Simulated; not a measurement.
# Charge state +3 of Ga_i (6-fold void) in GaP (F-43m), part 2 of 2

Wanted: the geometry of Ga_i (6-fold void) at charge +3 in GaP (F-43m), and the states that it brings. We take a cell of 54 host atoms with 1 Ga put in.

Plane-wave PAW DFT, r2SCAN and HSE06; relaxation and single points of a defect supercell at fixed charge in a uniform background.

So far, gap on the k-mesh (eV): step 3 (single point on the relaxed structure) 0.260.

**4. Single point, HSE06**

Level of this step: plane-wave PAW DFT, HSE06; single point of a supercell at fixed charge in a uniform background; PAW set soft_1.

Exact exchange opens the gap and lessens the self-interaction that spreads bound carriers; this run is a single point, since a relaxation would cost many times more. This run also reports how far each state near the gap is spread.

qp3.hybm/input.yaml

```yaml
crystal:
  checkpoint: "../qp3.relax.run"
  host: checkpoint
total_charge: 3
basis:
  ecutwfc: 420
  xc_grid: 2
hamiltonian:
  xc: hse06
  pseudopotentials: { kind: paw, paw: { folder: soft_1 } }
kpoints:
  mp_grid: { grid: [2, 2, 2], shift: [0.5, 0.5, 0.5] }
scf:
  occupations: { method: fixed }
  max_iter: 60
output:
  forces: true
  charged_corrections:
    epsilon: 10.68
    static_epsilon: 12.72
    defect_position: [0.291667, 0.791667, 0.791667]
  eigenvalues: true
  eigenstates: { localisation: true }
checkpoint:
  write: "../qp3.hybm.run"
  compress: false
  write_wavefunctions: false
  write_every: 100000
```

The run is started by

```sh
$ dft run input.yaml --threads 32 --pin off --max-ram 84787MiB --backend cuda --events-out ev --progress --plain --runs-dir out --max-vram 78GiB
```

Numbers of over 12 decimals in the logs are rounded to 6 here.

The program printed:

```text
[...]
davidson cushion auto → on  (no smearing: the cushion is to keep the highest requested band from converging to the state above it; pin scf.eigensolver.cushion to override)
[...]
Crystal: 55 atoms, lattice volume = 1093.658 Å³
Basis set: ecut = 420 eV, 21331 PW (Γ), exchange–correlation on 160×160×160 points (8 copies of the dense FFT grid, shifted against one another)
Bands: 303, of which v1, the nominal top of the filled ones, is band 248 counted from 1 (247 counted from 0)
Symmetry: 1 space group operations
[...]
k-points: 4 of 8 (time reversal used)
[...]
SCF iter   1: F=—  HF=-126376.602358 eV  |Δ(HF+E_count)|=         —  Δρ=5.76e-2  dr2=2.23e1  Hψ=3781
[...]
SCF iter   2: F=—  HF=-126371.956418 eV  |Δ(HF+E_count)|=    4.65e0  Δρ=2.27e-2  dr2=3.31e0  Hψ=3639
[...]
the search or the solves at the SCF's close seem to have found levels that the self-consistency loop had missed (the run counts 1). By its estimate they hold under 1e-12 electrons; where the run keeps them, the occupations were computed again with them
hybrid SCF converged: 2 outer / 16 inner (+13 warm-up), last move |dexx| = 2.72e-5 eV, tail = 6.49e-7 eV
Stability not checked: this state was not tested for a lower state beside it, because the functional holds exact exchange (a hybrid, or Hartree-Fock), whose exchange loop this test does not read (fock_operator; see scf.lower_state_search)
Free energy (F): -126400.169304 eV
[...]
Internal energy: -126400.169304 eV  (E = F + TS)
E sigma→0 (E₀):  -126400.169304 eV
Fermi energy:    6.703728 eV
[...]
--- Forces (eV/Å), atoms counted from 1 ---
  atom   1  Ga     0.01626271     0.00303308     0.00333977
  atom   2  P      0.00767441     0.00043308     0.00044389
  [... 4 atoms left out ...]
  [... 49 more lines of this table ...]
  max |Σ_I F_I| component: 6.76e-4 eV/Å
[...]
E_corr1          = +1.700874  (monopole, q²α_M/2εL)
[...]
--- Band table (eV) ---
[...]
```

The job ended after 22 s (1 × NVIDIA GB200 with 32 threads of Arm Neoverse V2, shared host; peak memory 4.2 GiB).

In the SCF lines HF is the Harris–Foulkes energy and dr2 the Hartree energy of the density residual, in eV; the loop may stop once dr2 is under the threshold and the program's other checks hold. Hψ counts applications of the Hamiltonian.

Under HSE06 at a 2×2×2 shifted mesh the largest force component on this structure is 0.02 eV/Å.

Under HSE06 at the first k-point of a 2×2×2 shifted mesh, the highest filled state is spread over 42 of 55 atoms, and the lowest empty one, 0.67 eV above it, is spread over 14 of 55 atoms.

**5. A variation**

A result that moves with a numerical setting isn't converged in it, so settings are changed against the first run's last step.

qp3.relax.try0/input.yaml

```yaml
crystal:
  lattice:
    - [0.0, 8.1774375, 8.1774375]
    - [8.1774375, 0.0, 8.1774375]
    - [8.1774375, 8.1774375, 0.0]
  atoms:
    - { symbol: Ga, position: [-0.006689, 0.00987, 0.007825] }
    - { symbol: P, position: [0.250716, 0.252483, 0.250462] }
[... 9 atom lines left out ...]
    - { symbol: P, position: [0.253504, 0.582131, 0.9155] }
[... 3 atom lines left out ...]
    - { symbol: P, position: [0.253479, 0.91756, 0.580099] }
[... 1 atom line left out ...]
    - { symbol: P, position: [0.253453, 0.917556, 0.915461] }
[... 4 atom lines left out ...]
    - { symbol: Ga, position: [0.345798, 0.00997, 0.655317] }
[... 4 atom lines left out ...]
    - { symbol: P, position: [0.590511, 0.582397, 0.580363] }
[... 1 atom line left out ...]
    - { symbol: P, position: [0.590527, 0.582366, 0.913295] }
    - { symbol: Ga, position: [0.345769, 0.657414, 0.007896] }
[... 2 atom lines left out ...]
    - { symbol: P, position: [0.590544, 0.915306, 0.580331] }
    - { symbol: Ga, position: [0.345775, 0.657441, 0.655388] }
[... 17 atom lines left out ...]
    - { symbol: Ga, position: [0.670832, 0.666579, 0.664572] }
    - { symbol: P, position: [0.917954, 0.917602, 0.915529] }
    - { symbol: Ga, position: [0.169352, 0.833602, 0.831593] }
  host:
    repeats: [3, 3, 3]
    atoms:
      - { symbol: Ga, position: [0.0, 0.0, 0.0] }
      - { symbol: P, position: [0.75, 0.75, 0.75] }
total_charge: 3
basis:
  ecutwfc: 500
  xc_grid: 2
hamiltonian:
  xc: r2scan
  pseudopotentials: { kind: paw, paw: { folder: soft_1 } }
kpoints:
  mp_grid: { grid: [1, 1, 1], shift: [0.5, 0.5, 0.5] }
scf:
  occupations: { method: fixed }
  max_iter: 60
output:
  forces: true
  charged_corrections:
    epsilon: 10.68
    static_epsilon: 12.72
    defect_position: [0.291667, 0.791667, 0.791667]
  eigenvalues: true
```

The program printed:

```text
[...]
GPU FFT provider: cuFFT
GPU libraries: cuBLAS 13.8.1, cuFFT 12.4.0, cuSOLVER 12.3.2
[...]
Crystal: 55 atoms, lattice volume = 1093.658 Å³
Basis set: ecut = 500 eV, 27725 PW (Γ), exchange–correlation on 180×180×180 points (8 copies of the dense FFT grid, shifted against one another)
Bands: 303, of which v1, the nominal top of the filled ones, is band 248 counted from 1 (247 counted from 0)
Symmetry: 1 space group operations
[...]
k-points: 1
[...]
GPU buffer pool allocated for 729000 grid points (all kernels)
[...]
SCF iter   1: F=—  HF=-126677.496616 eV  |Δ(HF+E_count)|=         —  Δρ=6.48e-2  dr2=2.54e1  dr2_τ=4.17e-1  Hψ=999
[...]
SCF iter   3: F=—  HF=-126673.859634 eV  |Δ(HF+E_count)|=   5.75e-2  Δρ=9.03e-3  dr2=7.95e-1  dr2_τ=8.54e-3  Hψ=499
automatic band count: iteration 3 solves 287 bands in place of 303: the levels show a gap, and the empty bands left out lie too high to hold charge; the band table lists the bands solved (type scf.n_extra_bands for more)
SCF iter   4: F=—  HF=-126673.244239 eV  |Δ(HF+E_count)|=   6.15e-1  Δρ=3.16e-3  dr2=1.07e-1  dr2_τ=7.65e-4  Hψ=761
[...]
SCF iter  11: F=-126673.283749 eV  HF=-126673.283749 eV  |Δ(HF+E_count)|=   7.98e-8  Δρ=1.63e-6  dr2=2.46e-8  dr2_τ=2.43e-10  Hψ=1046
SCF 1 converged in 11 iterations: F = -126673.283749 eV  dr2 = 2.46e-8
[...]
SCF converged after 11 iterations
Free energy (F): -126673.283749 eV
[...]
Internal energy: -126673.283749 eV  (E = F + TS)
E sigma→0 (E₀):  -126673.283749 eV
Fermi energy:    6.701568 eV
[...]
--- Forces (eV/Å), atoms counted from 1 ---
  atom   1  Ga    -0.02421573    -0.08911854    -0.08876551
  atom   2  P     -0.01552901     0.08903100     0.08898131
  [... 4 atoms left out ...]
  [... 49 more lines of this table ...]
  max |Σ_I F_I| component: 4.57e-4 eV/Å
[...]
E_corr1          = +1.700874  (monopole, q²α_M/2εL)
[...]
--- Band table (eV) ---
[...]
```

It took 2 s on 1 × NVIDIA GB200 with 32 threads; peak memory 1.4 GiB; 4.5 s of CPU time.

The run converged with other settings, drawn as a test and not checked for convergence; the results below rest on the first set.

What was changed: kpoints.mp_grid.grid = [1, 1, 1] (was [2, 2, 2]).

Its energy stands 0.293 eV above that of the sound run.

From the caveats of place-levels on the HSE06 run of this state at a 2×2×2 shifted mesh, each cut to its opening words:

- charge +3: how wide its charge is, is not read beside other atoms or cores, and a band state would take no correction
- charge +3: its alignment with the host at atomic sites is doubtful: the mean over the far sites moves by -0.1090 eV from their farther parts to their nearer, more than [...]
- charge +3: the far atoms show a dipole or second moment of the defect's charge, for which the correction takes or leaves out 0.503 eV: further moments aren't read, and [...]

**6. Outcome**

```yaml
charge: +3
total_moment: none, the run has no spin polarisation
energy_gained_in_the_first_finished_relaxation_of_this_state_as_set_up: 4.53 eV, from the start as set up
largest_displacement_from_the_places_given_at_the_start_r2scan: 1.16 Å
neighbours_of_ga55_r2scan: P 2.37, P 2.37, P 2.37, P 2.38, Ga 2.88, Ga 2.88, Ga 2.88, Ga 2.88, Ga 2.88, Ga 2.89 Å
correction_by_place_levels_image_charge_and_alignment_hse06: 1.88 eV
highest_filled_state_at_the_first_k_point_r2scan_2x2x2_shifted_mesh: spread over 42 of 55 atoms
lowest_empty_state_at_the_first_k_point_r2scan_2x2x2_shifted_mesh: 0.26 eV above it, spread over 14 of 55 atoms
highest_filled_state_at_the_first_k_point_hse06_2x2x2_shifted_mesh: spread over 42 of 55 atoms
lowest_empty_state_at_the_first_k_point_hse06_2x2x2_shifted_mesh: 0.67 eV above it, spread over 14 of 55 atoms
```

**Reading.** At charge +3 the cell relaxes by 4.53 eV from its start (a figure that depends in part on that start) in its first finished relaxation; after the last one (r2SCAN) atoms stand up to 1.16 Å from the places given at the start; at the first k-point (r2SCAN, 2×2×2 shifted mesh) the highest filled state is spread over 42 of 55 atoms and the lowest empty one lies 0.26 eV above it. place-levels (HSE06) holds charge +3 at 0 μB, and puts (+3/+2) at 0.67 eV (no change of the lowest state) above the valence top, with a gap of 2.29 eV. The energy fell by 4.532 eV from the randomly displaced start; against the sites as typed, Ga55 ends farthest off, by 1.16 Å, once the mean shift is taken out. Ga55 ends 1.16 Å from where it was put, so the defect's name tells the start alone. Filled and empty levels lie under 1 eV apart, and no spin-polarised run was made, so a triplet could lie lower. What this leaves open (r2SCAN results): r2SCAN makes the gap too small and tends to spread out bound carriers.

[Logs are printed without paths, hosts, clocks, repeated set-up lines and the standing remarks that a program may print on its own settings, such as how far it seeks lower states.]

[Hosts, paths, dates, database ids (printed as entryN), source tags and the programs' standing remarks are cut or masked in the printed files.]

[A defect's name tells the site on which it was built; relaxed atoms can leave that site.]

[For some hosts the program warned that the k-mesh of the response run may be too coarse for force constants and the static dielectric constant; such warnings are not shown here.]
